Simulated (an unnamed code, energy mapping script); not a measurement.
# Spin model of CrI2 monolayer from collinear orders

Aim: the exchange couplings of CrI2 monolayer from the energies of a few collinear orders, and the ordering temperature that they give.

Program: the unnamed code. Level of theory: PBE with U = 3.5 eV on Cr d, ortho-atomic projectors; plane waves, U on orthogonalised atomic orbitals unless named otherwise, collinear spin, no spin–orbit coupling. Results are calculated unless marked as measured.

## Step 1: Starting point

The cell holds 3 atoms: 1 Cr and 2 I. Cell: a = 4.101 Å, b = 4.101 Å, c = 18.259 Å, α = 90.0°, β = 90.0°, γ = 120.0°. It derives from CrI2. one layer cut from the bulk crystal, unrelaxed, 15 A of vacuum. Vacuum lies along c.

The cell comes from a database of computed structures, and need not be the one that the compound takes in experiment.

A Hubbard U penalises fractional filling of the shell. It raises the cost of virtual hops to the neighbours, so couplings that rest on such hops usually weaken.

## Step 2: Which atoms carry moments

One run in the crystal's own cell, under PBE with U = 3.15 eV on Cr d, ortho-atomic projectors, shows which elements keep a moment. Transition or f elements with 0.3 μB or more enter the spin model; moments induced on other atoms do not.

File input.yaml:

```yaml
crystal:
  lattice:
    - [4.101191736, 0.0, 0.0]
    - [-2.050595868, 3.551736229, 0.0]
    - [0.0, 0.0, 18.25888]
  atoms:
    - { symbol: Cr, position: [0.666667, 0.333333, 0.500291], spin: 3.0 }
    - { symbol: I, position: [3.33e-07, 0.999999667, 0.410759] }
    - { symbol: I, position: [0.333333667, 0.666666333, 0.589241] }
magnetization:
  spin_polarized: true
kpoints:
  mp_grid: { grid: [7, 7, 1] }
hamiltonian:
  xc: pbe
  hubbard:
    sites: [{ species: Cr, l: d, u_eff: 3.15 }]
    projectors: ortho-atomic
scf:
  occupations: { method: fermi_dirac, width: 0.05 }
output:
  eigenvalues: true
```

Launch:

```console
dft run input.yaml --threads 4 --pin off --max-ram 8192MiB --backend cpu --events-out ev --progress --plain --runs-dir out
```

Numbers of over 12 decimals in the logs are rounded to 6 here.

The log of the run:

```text
Engine: dft, aarch64-unknown-linux-gnu
Pseudopotentials: kind: paw
Pseudopotential: Cr, paw, valence charge 14, recommended cutoff 420 eV (normal), Cr.paw
Pseudopotential: I, paw, valence charge 17, recommended cutoff 420 eV (normal), I.paw
Functional definition: PBE
  parameter kappa = 0.804
  parameter beta = 0.066725
  exchange = pbe_x(kappa = kappa, mu = beta*pi^2/3)
  correlation = pbe_c(beta = beta)
Crystal: 3 atoms, lattice volume = 265.965 Å³
Basis set: ecut = 420 eV, 5161 PW (Γ)
Bands: 31, of which v1, the nominal top of the filled ones, is band 24 counted from 1 (23 counted from 0)
Symmetry: 6 space group operations
Space group: P3m1 (ITA 156), of the structure as read, at distance tolerance 6.4e-5 Å
Magnetic group: BNS 156.49 (UNI 1279), of the structure as read, at distance tolerance 6.4e-5 Å
k-points: 8 of 49 (time reversal used)
Non-local potential: Cr, projectors of the file, l = 0: 3, l = 1: 2, l = 2: 3, l = 3: 1
Non-local potential: I, projectors of the file, l = 0: 2, l = 1: 2, l = 2: 2, l = 3: 2
PAW form: soft (Blöchl's): semilocal exchange-correlation on the pseudo side does not see the compensation charge
PAW one-centre angular grid: Cr, 590 points (default); XC on 64 Gauss nodes
PAW one-centre angular grid: I, 590 points (default); XC on 64 Gauss nodes
Initial density: superposition of atomic densities (neutral atoms: chi_scale 0, normalization atom)
Starting moments: Σ|m| = 3 μB on 1 of 3 sites
Initial wavefunctions: pseudopotential atomic-orbital guess
Functional: x = pbe(κ = 0.804, μ = 0.219515), c = pbe(β = 0.066725)
SCF iter   1: F=—  HF=-18402.732487 eV  |F-HF|=—  |Δ(HF+E_count)|=         —  Δρ=2.11e-2 (↑1.08e-2 ↓2.11e-2)  dr2=2.41e0  dr2_m=2.89e-1  M=4.000 μB ∫|m|=4.099 μB  β_m=1.00  ethr=3.10e-3  ⟨swp⟩=11.6  Hψ=2803  notcnv=0
preconditioner: auto → Resta (q_TF=auto, 2.051 Å⁻¹)  ε∞=2.3  [insulator: Δε(μ)=0.122 eV  Ē_g=8.987 eV  σ=0.050 eV  W_gap=0.54  n_scr=52 (ndim 8)  ℏωp=10.2 eV  f_vac=0.625  D(μ)=2.71/eV (n_scr^D=6)  ε∞_Penn≈2.3  vacuum switching on, ρ_ref=5.9e-3 e/Å³]
spin=Collinear: Resta preconditioning applied to the charge; magnetization (m = ρ↑ − ρ↓) channel mixes plain (no charge-response kernel on spin).
SCF iter   2: F=—  HF=-18402.865703 eV  |F-HF|=—  |Δ(HF+E_count)|=   1.33e-1  Δρ=8.97e-3 (↑8.97e-3 ↓7.17e-3)  dr2=1.58e-1  dr2_m=1.22e-1  M=4.000 μB ∫|m|=4.509 μB  β_m=1.00  ethr=3.10e-3  ⟨swp⟩=3.2  Hψ=1045  notcnv=0  defer=23
preconditioner: auto → none  [metal: Δε(μ)=0.078 eV  Ē_g=8.952 eV  σ=0.050 eV  W_gap=0.37  n_scr=52 (ndim 8)  ℏωp=10.2 eV  f_vac=0.626  D(μ)=3.00/eV (n_scr^D=8)]
[...]
Symmetry: 2 space group operations
k-points: 16 of 49 (time reversal used)
[...]
Starting moments: Σ|m| = 3 μB on 1 of 3 sites; this step starts from the density that it was given
[...]
spin=Collinear: Resta preconditioning applied to the charge; magnetization (m = ρ↑ − ρ↓) channel mixes plain (no charge-response kernel on spin).
[...]
SCF 2 converged in 7 iterations: F = -18403.269805 eV  dr2 = 6.41e-9
[...]
spin=Collinear: Resta preconditioning applied to the charge; magnetization (m = ρ↑ − ρ↓) channel mixes plain (no charge-response kernel on spin).
[...]
SCF 3 converged in 2 iterations: F = -18403.269805 eV  dr2 = 6.35e-10
Symmetry: 1 space group operations
k-points: 25 of 49 (time reversal used)
[...]
spin=Collinear: Resta preconditioning applied to the charge; magnetization (m = ρ↑ − ρ↓) channel mixes plain (no charge-response kernel on spin).
[...]
SCF 4 converged in 9 iterations: F = -18403.270394 eV  dr2 = 3.37e-9
an SCF along what the orbitals of the run's state read of its open shells (or to have them read: on a GPU, or by another smearing), with 5 of the crystal's symmetry operations given up (25 k-points in place of 8), reached no lower state that the run goes on to. This is no proof of a minimum
SCF converged after 2 iterations
Magnetization: 4.0000 μB (26.0000 up, 22.0000 down)
Absolute magnetization: 4.4435 μB (∫|ρ↑−ρ↓|, with the PAW one-centre terms)
Spin contamination: 0.1285 ħ² per cell (⟨S²⟩ above its minimum at these occupations)
Per-site moments (μB) at R_I (Å): [(3.836173, 1.184412), (-0.081043, 1.186897), (-0.079976, 1.184412)]
Free energy (F): -18403.269805 eV
Harris-Foulkes:  -18403.269805 eV  (|F-HF|=2.33e-10)
Internal energy: -18403.265683 eV  (E = F + TS)
E sigma→0 (E₀):  -18403.267744 eV
Entropy (-TS):   -0.004122 eV (-1.374 meV/atom)
Fermi energy:    -0.287953 eV
--- Per-component energies (eV) ---
  E_band       = -1412.807998
  E_kinetic    = 718.154794
  E_local      = -28276.646375  (includes V_loc(G=0)·N_el)
  E_nonlocal   = -95.026195
  E_hartree    = 13879.055260
  E_xc         = -392.720466
  E_vxc        = -431.105832  (∫ρ·V_xc dr)
  E_hubbard    = 0.903164  (on-site DFT+U / exact-exchange correction)
  E_vhub       = -5.637125  (the Hubbard potential's part of the band-sum identity)
  E_paw        = -10833.391122  (= ΣΔE_a)
  E_vpaw       = -1080.658887  (= ΣTr[D̂ρ^β])
  E_aug_tail   = 0.000380  (compensation charges beyond the density's cutoff)
  E_ewald      = 6596.404877
  E_smearing   = -0.004122  (= −TS)
  E_closure    = 0.000000  (closes the sum)
  Σ components = -18403.269805   (vs F -18403.269805, Δ=0.00e0)
--- Band table (eV; the first three rows and the last of 32) ---
  k-point 0 ↑: bands = [... 20 lower, -2.8165, -2.7990, -2.4034, -1.7041, -1.6657, -0.2693, 0.2822, 2.7721, ... 3 higher]
  k-point 1 ↑: bands = [... 20 lower, -3.1745, -2.9884, -2.2458, -1.9606, -1.7863, -0.8738, 0.2103, 3.3897, ... 3 higher]
  k-point 2 ↑: bands = [... 20 lower, -3.4177, -3.2933, -2.6505, -2.2644, -2.1207, -1.0120, 0.1555, 3.2220, ... 3 higher]
  k-point 15 ↓: bands = [... 20 lower, -2.6892, -2.4918, 2.7838, 2.9556, 3.2768, 3.3969, 3.5880, 4.2655, ... 3 higher]
Occupation matrices written to <dir>
```

Run time: 96 s. Hardware: 4 threads of Arm Neoverse V2, shared host; peak memory 1 GiB; 6.2 min of CPU time.

Spin moment in the sphere by atom:

```
atom  spin moment in the sphere (μB)
 Cr1                            3.84
  I2                           -0.08
  I3                           -0.08
```

The run ends ferromagnetic; Cr carries the moments.

## Step 3: One set of occupation matrices for all orders

A corrected shell can settle in several orbital fillings. One parallel run, with an occupation width a fifth wider than the orders use, therefore is to supply the occupation matrices. All orders start from them.

input.yaml: that of step 2 with these lines changed.

```diff
@@ -16,6 +16,6 @@
   hubbard:
-    sites: [{ species: Cr, l: d, u_eff: 3.15 }]
+    sites: [{ species: Cr, l: d, u_eff: 3.5 }]
     projectors: ortho-atomic
 scf:
-  occupations: { method: fermi_dirac, width: 0.05 }
+  occupations: { method: fermi_dirac, width: 0.06 }
 output:
```

The log of the run:

```text
[...]
Crystal: 3 atoms, lattice volume = 265.965 Å³
Basis set: ecut = 420 eV, 5161 PW (Γ)
Bands: 31, of which v1, the nominal top of the filled ones, is band 24 counted from 1 (23 counted from 0)
Symmetry: 6 space group operations
[...]
k-points: 8 of 49 (time reversal used)
[...]
Starting moments: Σ|m| = 3 μB on 1 of 3 sites
[...]
SCF iter   1: F=—  HF=-18402.561625 eV  |F-HF|=—  |Δ(HF+E_count)|=         —  Δρ=2.12e-2 (↑1.05e-2 ↓2.12e-2)  dr2=2.34e0  dr2_m=3.00e-1  M=4.000 μB ∫|m|=4.119 μB  β_m=1.00  ethr=3.10e-3  ⟨swp⟩=11.2  Hψ=2752  notcnv=0
[...]
SCF iter  13: F=-18403.114645 eV  HF=-18403.114645 eV  |F-HF|=6.28e-9  |Δ(HF+E_count)|=   3.19e-7  Δρ=3.46e-6 (↑3.46e-6 ↓2.14e-6)  dr2=3.23e-8  dr2_m=1.44e-8  M=4.000 μB ∫|m|=4.702 μB  ethr=2.08e-10  ⟨swp⟩=7.9  Hψ=2035  notcnv=0
SCF 1 converged in 13 iterations: F = -18403.114645 eV  dr2 = 3.23e-8
[...]
Symmetry: 2 space group operations
k-points: 16 of 49 (time reversal used)
[...]
SCF 2 converged in 7 iterations: F = -18403.171404 eV  dr2 = 7.26e-9
[...]
SCF 3 converged in 2 iterations: F = -18403.171404 eV  dr2 = 7.20e-10
Symmetry: 1 space group operations
k-points: 25 of 49 (time reversal used)
[...]
SCF 4 converged in 8 iterations: F = -18403.172560 eV  dr2 = 2.07e-8
[...]
SCF 5 converged in 2 iterations: F = -18403.172560 eV  dr2 = 8.70e-9
[...]
SCF converged after 2 iterations
Stability not told: the SCF's own minimisation came to no verdict on its close; the lowest value that the minimisation read is 2.9e-2 (residual 6.0e-4): no lower mode is shown, and none is ruled out
Magnetization: 4.0000 μB (26.0000 up, 22.0000 down)
Absolute magnetization: 4.4307 μB (∫|ρ↑−ρ↓|, with the PAW one-centre terms)
[...]
Per-site moments (μB) at R_I (Å): [(3.837915, 1.184412), (-0.080245, 1.186897), (-0.079202, 1.184412)]
Free energy (F): -18403.172560 eV
[...]
Internal energy: -18403.165945 eV  (E = F + TS)
E sigma→0 (E₀):  -18403.169252 eV
Entropy (-TS):   -0.006615 eV (-2.205 meV/atom)
Fermi energy:    -0.335880 eV
[...]
--- Band table (eV; the first three rows and the last of 50) ---
  k-point 0 ↑: bands = [... 20 lower, -3.0487, -2.8178, -2.3998, -1.7015, -1.6645, -0.3459, 0.2943, 2.7681, ... 3 higher]
  k-point 1 ↑: bands = [... 20 lower, -3.2539, -3.0753, -2.2444, -2.0491, -1.7914, -0.8664, 0.1677, 3.3868, ... 3 higher]
  k-point 2 ↑: bands = [... 20 lower, -3.6282, -3.3196, -2.6460, -2.4045, -2.1518, -1.0000, 0.1129, 3.2099, ... 3 higher]
  k-point 24 ↓: bands = [... 20 lower, -2.7246, -2.4573, 2.7464, 2.8663, 3.5126, 3.5997, 3.7789, 4.2734, ... 3 higher]
Occupation matrices written to <dir>
```

Run time: 1.9 min. Hardware: 4 threads; peak memory 1 GiB.

Read from the output:

| Property | Result |
| --- | --- |
| final state | ferromagnetic |
| electrons in the corrected shells | 4.709 e |
| largest moment | 3.838 μB |

## Step 4: Run 1 (parallel; cell A, 6 atoms)

Each cell gets its own parallel run on the same mesh, so that most of the mesh error cancels in the differences.

File input.yaml:

```yaml
crystal:
  lattice:
    - [4.101191736, 0.0, 0.0]
    - [-4.101191736, 7.103472458, 0.0]
    - [0.0, 0.0, 18.25888]
  atoms:
    - { symbol: Cr, position: [0.666667, 0.1666665, 0.500291], spin: 3.0 }
    - { symbol: Cr, position: [0.666667, 0.6666665, 0.500291], spin: 3.0 }
    - { symbol: I, position: [3.33e-07, 0.499999834, 0.410759] }
    - { symbol: I, position: [3.33e-07, 0.999999834, 0.410759] }
    - { symbol: I, position: [0.333333667, 0.333333166, 0.589241] }
    - { symbol: I, position: [0.333333667, 0.833333166, 0.589241] }
magnetization:
  spin_polarized: true
kpoints:
  mp_grid: { grid: [8, 4, 1] }
hamiltonian:
  xc: pbe
  hubbard:
    sites:
      - { species: Cr, l: d, u_eff: 3.5 }
      - { site: 0, l: d, u_eff: 3.5, starting_ns: [{ spin: up, occupation_matrix: cr1_major }, { spin: down, occupation_matrix: cr1_minor }] }
      - { site: 1, l: d, u_eff: 3.5, starting_ns: [{ spin: up, occupation_matrix: cr1_major }, { spin: down, occupation_matrix: cr1_minor }] }
    projectors: ortho-atomic
    occupation_matrices:
      cr1_major:
        matrix:
          - [0.994, 0.0, 0.0, -0.001, 0.001]
          - [0.0, 0.701, 0.165, -0.111, 0.198]
          - [0.0, 0.165, 0.893, 0.069, -0.111]
          - [-0.001, -0.111, 0.069, 0.948, 0.075]
          - [0.001, 0.198, -0.111, 0.075, 0.861]
      cr1_minor:
        matrix:
          - [0.026, 0.0, 0.0, 0.0, 0.0]
          - [0.0, 0.09, -0.008, 0.005, -0.046]
          - [0.0, -0.008, 0.081, -0.039, 0.005]
          - [0.0, 0.005, -0.039, 0.056, -0.003]
          - [0.0, -0.046, 0.005, -0.003, 0.059]
scf:
  occupations: { method: fermi_dirac, width: 0.05 }
output:
  eigenvalues: true
  write_density: true
  write_potential: true
  elf: true
  volumetric_format: npy
```

The log of the run:

```text
Warning: crystal.symmetry: narrowed to the stabiliser of the occupation matrices — unitary ops 4 → 2; lowered by the specified shells (site 0, l: d), (site 1, l: d); largest admitted image defect 4.4e-16, smallest excluded 3.3e-1 — at a splitting's scale: the group the occupation matrices' own texture admits
[...]
Crystal: 6 atoms, lattice volume = 531.931 Å³
Basis set: ecut = 420 eV, 10391 PW (Γ)
Bands: 62, of which v1, the nominal top of the filled ones, is band 48 counted from 1 (47 counted from 0)
Symmetry: 2 space group operations
k-points: 18 of 32 (time reversal used)
[...]
Starting moments: Σ|m| = 6 μB on 2 of 6 sites
[...]
SCF iter   1: F=—  HF=-36806.582349 eV  |F-HF|=—  |Δ(HF+E_count)|=         —  Δρ=2.16e-2 (↑1.87e-2 ↓2.16e-2)  dr2=6.65e0  dr2_m=7.79e-1  M=8.000 μB ∫|m|=8.096 μB  β_m=1.00  ethr=3.10e-3  ⟨swp⟩=12.6  Hψ=11639  notcnv=0  defer=11
[...]
SCF iter  13: F=-36806.344023 eV  HF=-36806.344023 eV  |F-HF|=1.72e-9  |Δ(HF+E_count)|=   1.21e-8  Δρ=9.46e-7 (↑9.46e-7 ↓2.75e-7)  dr2=4.53e-9  dr2_m=9.70e-10  M=8.000 μB ∫|m|=8.846 μB  ethr=1.04e-10  ⟨swp⟩=15.9  Hψ=9223  notcnv=0
SCF 1 converged in 13 iterations: F = -36806.344023 eV  dr2 = 4.53e-9
[...]
WARN: The output density's exchange-correlation potential varies sharply where the density is thin. Do not read a vacuum level from v_tot or v_xc, or from such a field of the output density. On a cell that repeats whose density bears no net charge and no dipole along the vacuum's axis use v_es (v_loc + v_h of the components); under efield.dipole_correction with no amplitude use v_es + v_field, which holds any externa [...]
SCF converged after 13 iterations
Magnetization: 8.0000 μB (52.0000 up, 44.0000 down)
Absolute magnetization: 8.8515 μB (∫|ρ↑−ρ↓|, with the PAW one-centre terms)
[...]
Per-site moments (μB) at R_I (Å): [(3.835677, 1.184412), (3.835677, 1.184412), (-0.079182, 1.186897), (-0.079182, 1.186897), (-0.078149, 1.184412), (-0.078149, 1.184412)]
Free energy (F): -36806.344023 eV
[...]
Internal energy: -36806.336813 eV  (E = F + TS)
E sigma→0 (E₀):  -36806.340418 eV
Entropy (-TS):   -0.007210 eV (-1.202 meV/atom)
Fermi energy:    -0.337731 eV
[...]
--- Specified on-site occupations, and those of the state reported ---
  electrons in the specified blocks: 9.4180 specified, 9.4153 found
  site 0 (l=d) ↑: largest change of an orbital's occupation 0.0036; electrons 4.3970 specified, 4.3949 found; spectral distance 0.0037
[...]
site 0 (l=d) ↓: largest change of an orbital's occupation 0.0012; electrons 0.3120 specified, 0.3127 found; spectral distance 0.0011
[...]
--- Band table (eV; the first three rows and the last of 36) ---
  k-point 0 ↑: bands = [... 44 lower, -2.9172, -2.8177, -2.8026, -2.3997, -1.7018, -1.6644, -0.6728, -0.3492, ... 10 higher]
  k-point 1 ↑: bands = [... 44 lower, -2.9759, -2.6511, -2.4510, -2.2631, -1.9893, -1.7654, -0.8029, -0.7810, ... 10 higher]
  k-point 2 ↑: bands = [... 44 lower, -2.4707, -2.4707, -2.3307, -2.3307, -2.0431, -2.0431, -1.0642, -1.0642, ... 10 higher]
  k-point 17 ↓: bands = [... 44 lower, 2.8417, 2.8417, 3.1186, 3.1186, 3.3674, 3.3674, 3.5217, 3.5217, ... 10 higher]
Occupation matrices written to <dir>
```

Wall time 45 s (4 threads); peak memory 1.8 GiB; 2.9 min of CPU time.

Spin moment in the sphere by atom:

```
atom  spin moment in the sphere (μB)
 Cr1                            3.84
 Cr2                            3.84
  I3                           -0.08
  I4                           -0.08
  I5                           -0.08
  I6                           -0.08
```

The run ends ferromagnetic.

Spin density in the cb plane at fractional x = 0.333, with atoms of I within 0.2 Å of it.

Values in units of 1e-2 e/Å³, 10 rows by 16 columns, each cell a mean:
```
 0.0  0.0  0.0  0.0  0.0 -0.1 -0.3  0.9  0.6 -1.0 -0.8  0.0  0.0  0.0  0.0  0.0
 0.0  0.0  0.0  0.0  0.0  0.0  0.0  0.2 -0.9 -0.7 -0.3  0.0  0.0  0.0  0.0  0.0
 0.0  0.0  0.0  0.0  0.0  0.0  0.0  0.8  0.1 -1.4  0.1  0.0  0.0  0.0  0.0  0.0
 0.0  0.0  0.0  0.0  0.0  0.0 -0.2  2.8  4.3  0.2  0.0  0.0  0.0  0.0  0.0  0.0
 0.0  0.0  0.0  0.0  0.0 -0.2 -0.6  2.9  4.7  0.2 -0.2  0.0  0.0  0.0  0.0  0.0
 0.0  0.0  0.0  0.0  0.0 -0.1 -0.3  0.9  0.6 -1.0 -0.8  0.0  0.0  0.0  0.0  0.0
 0.0  0.0  0.0  0.0  0.0  0.0  0.0  0.2 -0.9 -0.7 -0.3  0.0  0.0  0.0  0.0  0.0
 0.0  0.0  0.0  0.0  0.0  0.0  0.0  0.8  0.1 -1.4  0.1  0.0  0.0  0.0  0.0  0.0
 0.0  0.0  0.0  0.0  0.0  0.0 -0.2  2.8  4.3  0.2  0.0  0.0  0.0  0.0  0.0  0.0
 0.0  0.0  0.0  0.0  0.0 -0.2 -0.6  2.9  4.7  0.2 -0.2  0.0  0.0  0.0  0.0  0.0
```
Columns run along c (18.3 Å), rows up along b (8.2 Å). Atoms in or near the plane, at fractional coordinates: I at (0.59, 0.33), I at (0.59, 0.83).

ELF in the cb plane at fractional x = 0.333, with atoms of I within 0.2 Å of it. It is the smooth field of the valence electrons, not physical close to the nuclei.

Values, 10 rows by 16 columns, each cell a mean:
```
0.00 0.00 0.00 0.00 0.01 0.12 0.31 0.17 0.50 0.62 0.69 0.24 0.01 0.00 0.00 0.00
0.00 0.00 0.00 0.00 0.00 0.01 0.02 0.06 0.55 0.31 0.72 0.39 0.03 0.00 0.00 0.00
0.00 0.00 0.00 0.00 0.01 0.12 0.27 0.15 0.52 0.57 0.73 0.30 0.02 0.00 0.00 0.00
0.00 0.00 0.00 0.00 0.06 0.48 0.72 0.40 0.22 0.41 0.27 0.05 0.00 0.00 0.00 0.00
0.00 0.00 0.00 0.00 0.06 0.48 0.72 0.41 0.18 0.34 0.18 0.02 0.00 0.00 0.00 0.00
0.00 0.00 0.00 0.00 0.01 0.12 0.31 0.17 0.50 0.62 0.69 0.24 0.01 0.00 0.00 0.00
0.00 0.00 0.00 0.00 0.00 0.01 0.02 0.06 0.55 0.31 0.72 0.39 0.03 0.00 0.00 0.00
0.00 0.00 0.00 0.00 0.01 0.12 0.27 0.15 0.52 0.57 0.73 0.30 0.02 0.00 0.00 0.00
0.00 0.00 0.00 0.00 0.06 0.48 0.72 0.40 0.22 0.41 0.27 0.05 0.00 0.00 0.00 0.00
0.00 0.00 0.00 0.00 0.06 0.48 0.72 0.41 0.18 0.34 0.18 0.02 0.00 0.00 0.00 0.00
```
Columns run along c (18.3 Å), rows up along b (8.2 Å). Atoms in or near the plane, at fractional coordinates: I at (0.59, 0.33), I at (0.59, 0.83).

(Continued in part 2 of 3.)

[Logs and program files are shortened in this print: banners, set-up blocks, solver, clock and traceback lines can be left out without a mark of their own.]

[Logs are printed without paths, hosts, clocks, repeated set-up lines and the standing remarks that a program may print on its own settings, such as how far it seeks lower states.]

[Hosts, paths, dates, database ids (printed as entryN), source tags and the programs' standing remarks are cut or masked in the printed files.]

[Where a cell is said to come from a database of computed structures, the database is the Materials Project.]
